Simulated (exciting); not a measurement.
# S K-edge absorption of BeS, all-electron BSE, part 2 of 2

Aim: the S K absorption edge of BeS with the electron–hole interaction treated explicitly, and what each term of the kernel does.

exciting sodium; X-ray absorption, core-level Bethe-Salpeter equation, exchange and statically screened direct term, Tamm-Dancoff, all-electron LAPW+lo PBEsol.

So far. Step 3 (A richer basis for the empty states): Against the first ground state the total energy moves by -2 meV an atom and the gap by -0.01 eV. Step 4 (Screening, kernels and BSE for S atom 1): Maxima (height): 2.2 eV (1.00), 6.6 eV (0.48) and 13.0 eV (0.40).

The database entry behind the starting cell differs from later determinations by our own check (0.1 to 0.3 % short, probably kX units), so it need not match the best structure at ambient conditions.

**5. Independent particles**

Level of this step: X-ray absorption, independent-particle transitions from Dirac core states to Kohn-Sham bands, all-electron LAPW+lo PBEsol (exciting).

input.xml

```
<input>
  <title>BeS</title>
  <structure speciespath="." autormt="false" epslat="1.0e-5">
    <crystal>
      <basevect>0.0000000000 4.5825858514 4.5825858514</basevect>
      <basevect>4.5825858514 0.0000000000 4.5825858514</basevect>
      <basevect>4.5825858514 4.5825858514 0.0000000000</basevect>
    </crystal>
    <species speciesfile="S.xml" rmt="2.226">
      <atom coord="0.7500000000 0.7500000000 0.7500000000"/>
    </species>
    <species speciesfile="Be.xml" rmt="1.624">
      <atom coord="0.0000000000 0.0000000000 0.0000000000"/>
    </species>
  </structure>
  <groundstate do="skip" xctype="GGA_PBE_SOL" ngridk="5 5 5" rgkmax="7" gmaxvr="14" nempty="8" swidth="0.001" maxscl="100" epsengy="1e-5"/>
  <xs xstype="BSE" ngridk="6 6 6" ngridq="6 6 6" vkloff="0.097 0.273 0.493" rgkmax="7" nempty="17" gqmax="3" lmaxapwwf="5" lmaxemat="2" broad="0.01654" tevout="true">
    <energywindow intv="87.652 89.269" points="439"/>
    <screening screentype="full" nempty="32"/>
    <BSE xas="true" xasspecies="1" xasatom="1" xasedge="K" bsetype="IP" nstlxas="1 13"/>
    <qpointset>
      <qpoint>0 0 0</qpoint>
    </qpointset>
    <plan>
      <doonly task="bse"/>
    </plan>
  </xs>
</input>
```

Command:

```bash
OMP_NUM_THREADS=2 exciting
```

Numbers of over 12 decimals in the logs are rounded to 6 here.

What it wrote:

```text
| EXCITING SODIUM started for task bse ( 445)                                  =
Info(bselauncher): Init time:    0.290161
Info(bselauncher): Setting up and diagonalizing BSE Hamiltonian.
Info(bselauncher): Using momentum transfer vectors from list :   1 to  1
Info(bselauncher): Distributing qmt-points over   1 processes.
Info(bselauncher): BSE type: IP
Info(bselauncher): Momentum transfer list index: iqmt=  1
Info(bselauncher): Momentum transfer: vqmtl=   0.000   0.000   0.000
Info(bse): Inspecting occupations...
Info(setranges_modxs): Number of non-reduced k-points:      216
[...]
highest unoccupied state:  17
  Opening gap with a scissor of:      0.000/H      0.000/eV
Info(select_transitions): Number of participating transitions:    5616
Info(bse): Selecting transitions...
Info(bse):bsegap (eV):  2397.008694
Info(bse): IP requested, nothing much to do
Info(bse): Writing excition energies and oscillator strengths to text file.
Info(makespectrum_dist): Making spectrum using formula for coupling with time reversed AR basis.
Info(makespectrum_dist): Using formalism for vanishing momentum transfer.
Info(writederived): Writing quantities derived from the macroscopic dielectric function.
Info(bselauncher): Spectrum finished for iqmt=  1
Info(bselauncher): All done for BSE type IP
```

It took 1.5 s on 2 threads of Arm Neoverse V1, shared host.

Maxima (height): 6.0 eV (0.60), 7.4 eV (0.56), 9.9 eV (0.49) and 14.1 eV (0.54). Against the singlet run the r.m.s. difference is 61 %. Moving the earlier curve by +3.1 eV leaves 31 %. The highest maximum lies at 6.0 eV (0.60), against 2.2 eV (1.00).

**6. Exchange alone**

input.xml: that of step 5 with these lines changed.

```diff
@@ -19,3 +19,3 @@
     <screening screentype="full" nempty="32"/>
-    <BSE xas="true" xasspecies="1" xasatom="1" xasedge="K" bsetype="IP" nstlxas="1 13"/>
+    <BSE xas="true" xasspecies="1" xasatom="1" xasedge="K" bsetype="RPA" nstlxas="1 13"/>
     <qpointset>
```

Command:

```bash
OMP_NUM_THREADS=2 exciting
```

What it wrote:

```text
| EXCITING SODIUM started for task bse ( 445)                                  =
Info(bselauncher): Init time:    0.291656
Info(bselauncher): Setting up and diagonalizing BSE Hamiltonian.
Info(bselauncher): Using momentum transfer vectors from list :   1 to  1
Info(bselauncher): Distributing qmt-points over   1 processes.
Info(bselauncher): BSE type: RPA
Info(bselauncher): Momentum transfer list index: iqmt=  1
Info(bselauncher): Momentum transfer: vqmtl=   0.000   0.000   0.000
Info(bse): Inspecting occupations...
Info(setranges_modxs): Number of non-reduced k-points:      216
[...]
Info(setup_bse_block): Setting up RR part of hamiltonian
Info(setup_bse_block): Using RPA approximation
Info(bse): Diagonalizing RR Hamiltonian (TDA)
Info(bse): Invoking Lapack routine ZHEEVR
      5616 eigen solutions found in the interval:
         i1=       1 i2=    5616
Info(bse): Writing excition energies and oscillator strengths to text file.
Info(makespectrum_dist): Making spectrum using formula for coupling with time reversed AR basis.
Info(makespectrum_dist): Using formalism for vanishing momentum transfer.
Info(writederived): Writing quantities derived from the macroscopic dielectric function.
Info(bselauncher): Spectrum finished for iqmt=  1
Info(bselauncher): All done for BSE type RPA
```

Elapsed: 2.6 min, on 2 threads.

Maxima (height): 6.0 eV (0.59), 7.4 eV (0.56), 9.9 eV (0.49) and 14.1 eV (0.54). The spectrum is that of the independent-particle run within 1 %.

**7. Direct term alone**

input.xml: that of step 6 with these lines changed.

```diff
@@ -19,3 +19,3 @@
     <screening screentype="full" nempty="32"/>
-    <BSE xas="true" xasspecies="1" xasatom="1" xasedge="K" bsetype="RPA" nstlxas="1 13"/>
+    <BSE xas="true" xasspecies="1" xasatom="1" xasedge="K" bsetype="triplet" nstlxas="1 13"/>
     <qpointset>
```

Command:

```bash
OMP_NUM_THREADS=2 exciting
```

What it wrote:

```text
| EXCITING SODIUM started for task bse ( 445)                                  =
Info(bselauncher): Init time:    0.297537
Info(bselauncher): Setting up and diagonalizing BSE Hamiltonian.
Info(bselauncher): Using momentum transfer vectors from list :   1 to  1
Info(bselauncher): Distributing qmt-points over   1 processes.
Info(bselauncher): BSE type: triplet
Info(bselauncher): Momentum transfer list index: iqmt=  1
Info(bselauncher): Momentum transfer: vqmtl=   0.000   0.000   0.000
Info(bse): Inspecting occupations...
[...]
Info(setup_bse_block): Setting up RR part of hamiltonian
Info(setup_bse_block): Triplet spin state
Info(bse): Diagonalizing RR Hamiltonian (TDA)
Info(bse): Invoking Lapack routine ZHEEVR
      5616 eigen solutions found in the interval:
         i1=       1 i2=    5616
Info(bse): Writing excition energies and oscillator strengths to text file.
Info(makespectrum_dist): Making spectrum using formula for coupling with time reversed AR basis.
Info(makespectrum_dist): Using formalism for vanishing momentum transfer.
Info(writederived): Writing quantities derived from the macroscopic dielectric function.
Info(bselauncher): Spectrum finished for iqmt=  1
Info(bselauncher): All done for BSE type triplet
```

Wall time 2.6 min (2 threads).

Maxima (height): 2.2 eV (1.00), 6.6 eV (0.48) and 13.0 eV (0.40). The spectrum is that of the singlet run within 1 %.

**8. A changed run**

In this try the input is made faulty on purpose, to show what that does.

input.xml: that of step 7 with these lines changed.

```diff
@@ -16,6 +16,6 @@
   <groundstate do="skip" xctype="GGA_PBE_SOL" ngridk="5 5 5" rgkmax="7" gmaxvr="14" nempty="8" swidth="0.001" maxscl="100" epsengy="1e-5"/>
-  <xs xstype="BSE" ngridk="6 6 6" ngridq="6 6 6" vkloff="0.097 0.273 0.493" rgkmax="7" nempty="17" gqmax="3" lmaxapwwf="5" lmaxemat="2" broad="0.01654" tevout="true">
+  <xs xstype="BSE" ngridk="4 4 4" ngridq="4 4 4" vkloff="0 0 0" rgkmax="7" nempty="17" gqmax="3" lmaxapwwf="5" lmaxemat="2" broad="0.01654" tevout="true">
     <energywindow intv="87.652 89.269" points="439"/>
     <screening screentype="full" nempty="32"/>
-    <BSE xas="true" xasspecies="1" xasatom="1" xasedge="K" bsetype="triplet" nstlxas="1 13"/>
+    <BSE xas="true" xasspecies="1" xasatom="1" xasedge="K" bsetype="singlet" nstlxas="1 13"/>
     <qpointset>
@@ -24,3 +24,9 @@
     <plan>
-      <doonly task="bse"/>
+      <doonly task="xsgeneigvec"/>
+      <doonly task="writepmatxs"/>
+      <doonly task="scrgeneigvec"/>
+      <doonly task="scrwritepmat"/>
+      <doonly task="screen"/>
+      <doonly task="scrcoulint"/>
+      <doonly task="exccoulint"/>
     </plan>
```

input.xml for the last start (plan only)

```
  <plan>
    <doonly task="bse"/>
  </plan>
```

Command:

```bash
OMP_NUM_THREADS=1 mpirun -n 2 exciting
OMP_NUM_THREADS=2 exciting
```

What it wrote:

```text
| EXCITING SODIUM started for task xsgeneigvec ( 301)                          =
One-shot GS runs for BSE calculations
One-shot GS runs for k+qmt/2 grids
Info(xsgeneigvec): Generating eigenvectors for Q-point      1
Info(xsgeneigvec): Generation of eigenvectors finished
| EXCITING SODIUM started for task writepmatxs ( 320)                          =
Info(writepmatxs): Momentum matrix elements finished
| EXCITING SODIUM started for task scrgeneigvec ( 401)                         =
One-shot GS runs for BSE calculations
One-shot GS runs for k+qmt/2 grids
[...]
Info(setup_bse_block): Setting up RR part of hamiltonian
Info(setup_bse_block): Singlet spin state
Info(bse): Diagonalizing RR Hamiltonian (TDA)
Info(bse): Invoking Lapack routine ZHEEVR
      1664 eigen solutions found in the interval:
         i1=       1 i2=    1664
Info(bse): Writing excition energies and oscillator strengths to text file.
Info(makespectrum_dist): Making spectrum using formula for coupling with time reversed AR basis.
Info(makespectrum_dist): Using formalism for vanishing momentum transfer.
Info(writederived): Writing quantities derived from the macroscopic dielectric function.
Info(bselauncher): Spectrum finished for iqmt=  1
Info(bselauncher): All done for BSE type singlet
```

Run time: 4.8 min. Hardware: 2 MPI ranks.

The input has a fault: a coarse mesh through the zone centre samples only symmetric points. In all it changes the k mesh from 6×6×6 to 4×4×4 and mesh offset from shifted to 0 0 0. The spectrum differs from the singlet run by 38 % r.m.s. The highest maximum lies at 3.7 eV (1.35), against 2.2 eV (1.00). The first bright state moves from -0.08 to 0.46 eV. The lowest bare transition of this run lies at -0.17 eV, against 0.00. A coarse mesh samples few band energies, and it inflates the long-range part of the attraction. Symmetric points repeat the same band energies.

```tsv
E (eV)	first run	this run
-3.0	0.03	0.03
-2.0	0.05	0.04
-1.0	0.09	0.07
0.0	0.29	0.22
1.0	0.79	0.54
2.0	0.99	0.95
3.0	0.82	0.91
4.0	0.71	1.01
5.0	0.57	0.59
6.0	0.47	0.21
7.0	0.45	0.24
8.0	0.41	0.23
9.0	0.40	0.59
10.0	0.34	0.59
11.0	0.32	0.31
12.0	0.29	0.37
13.0	0.40	0.29
14.0	0.33	0.24
15.0	0.25	0.16
16.0	0.19	0.10
17.0	0.17	0.13
```

**9. The levels of theory side by side**

```tsv
level	curve passes 0.15 (eV)	highest maximum (eV)	its height
IP	1.9	6.0	0.60
RPA	1.9	6.0	0.59
direct only	-0.5	2.2	1.00
singlet	-0.5	2.2	1.00
```

```tsv
E (eV)	IP	RPA	direct only	singlet
-3.0	0.01	0.01	0.03	0.03
-2.0	0.01	0.01	0.05	0.05
-1.0	0.02	0.02	0.09	0.09
0.0	0.04	0.04	0.29	0.29
1.0	0.08	0.08	0.80	0.79
2.0	0.18	0.18	1.00	0.99
3.0	0.35	0.35	0.82	0.82
4.0	0.48	0.48	0.71	0.71
5.0	0.56	0.56	0.57	0.57
6.0	0.59	0.59	0.47	0.47
7.0	0.55	0.55	0.45	0.45
8.0	0.54	0.54	0.41	0.41
9.0	0.48	0.48	0.40	0.40
10.0	0.48	0.48	0.34	0.34
11.0	0.43	0.43	0.32	0.32
12.0	0.41	0.41	0.29	0.29
13.0	0.38	0.38	0.40	0.40
14.0	0.54	0.54	0.33	0.33
15.0	0.46	0.46	0.25	0.25
16.0	0.38	0.38	0.19	0.19
17.0	0.35	0.35	0.17	0.17
```

**10. What came out**

```yaml
absorber_and_edge: S K, atom 1
surroundings: 4 Be at 2.10 Å (tetrahedral, site symmetry -43m)
first_bright_state: -0.08 eV from the Kohn–Sham onset, on this mesh
highest_maximum: 2.2 eV
cost_of_the_bse_run: 32 min on 2 MPI ranks of Arm Neoverse V1, shared host; the last task ran on as many threads
```

Is a core exciton bound? Undecided on this mesh: the first bright state (over 5 % of the brightest) lies at -0.08 eV from the Kohn–Sham onset; weaker or dark states reach down to -0.46 eV. Exchange alone changes the independent-particle spectrum by 0.1 % r.m.s. Leaving exchange out of the full kernel changes the spectrum by 0.2 % r.m.s. Binding energies aren't converged on 216 k points. The kernel cutoff is low for a compact core orbital, so the effect of exchange is a lower bound. The zero comes from the shifted mesh, which comes near the band minimum without meeting it. The Kohn–Sham onset, 2397 eV, is no photon energy (tabulated edge of the element: 2472 eV): the scale needs a rigid shift. No quasiparticle correction widens the gap or stretches the bands. Vibrations and energy-dependent lifetimes are left out. The structure is a published determination, not relaxed.

[Banner, clock and machine lines of the logs are left out without a mark of their own.]

[Logs are printed without paths, hosts, clocks, repeated set-up lines and the standing remarks that a program may print on its own settings, such as how far it seeks lower states.]

[Hosts, paths, dates, database ids (printed as entryN), source tags and the programs' standing remarks are cut or masked in the printed files.]
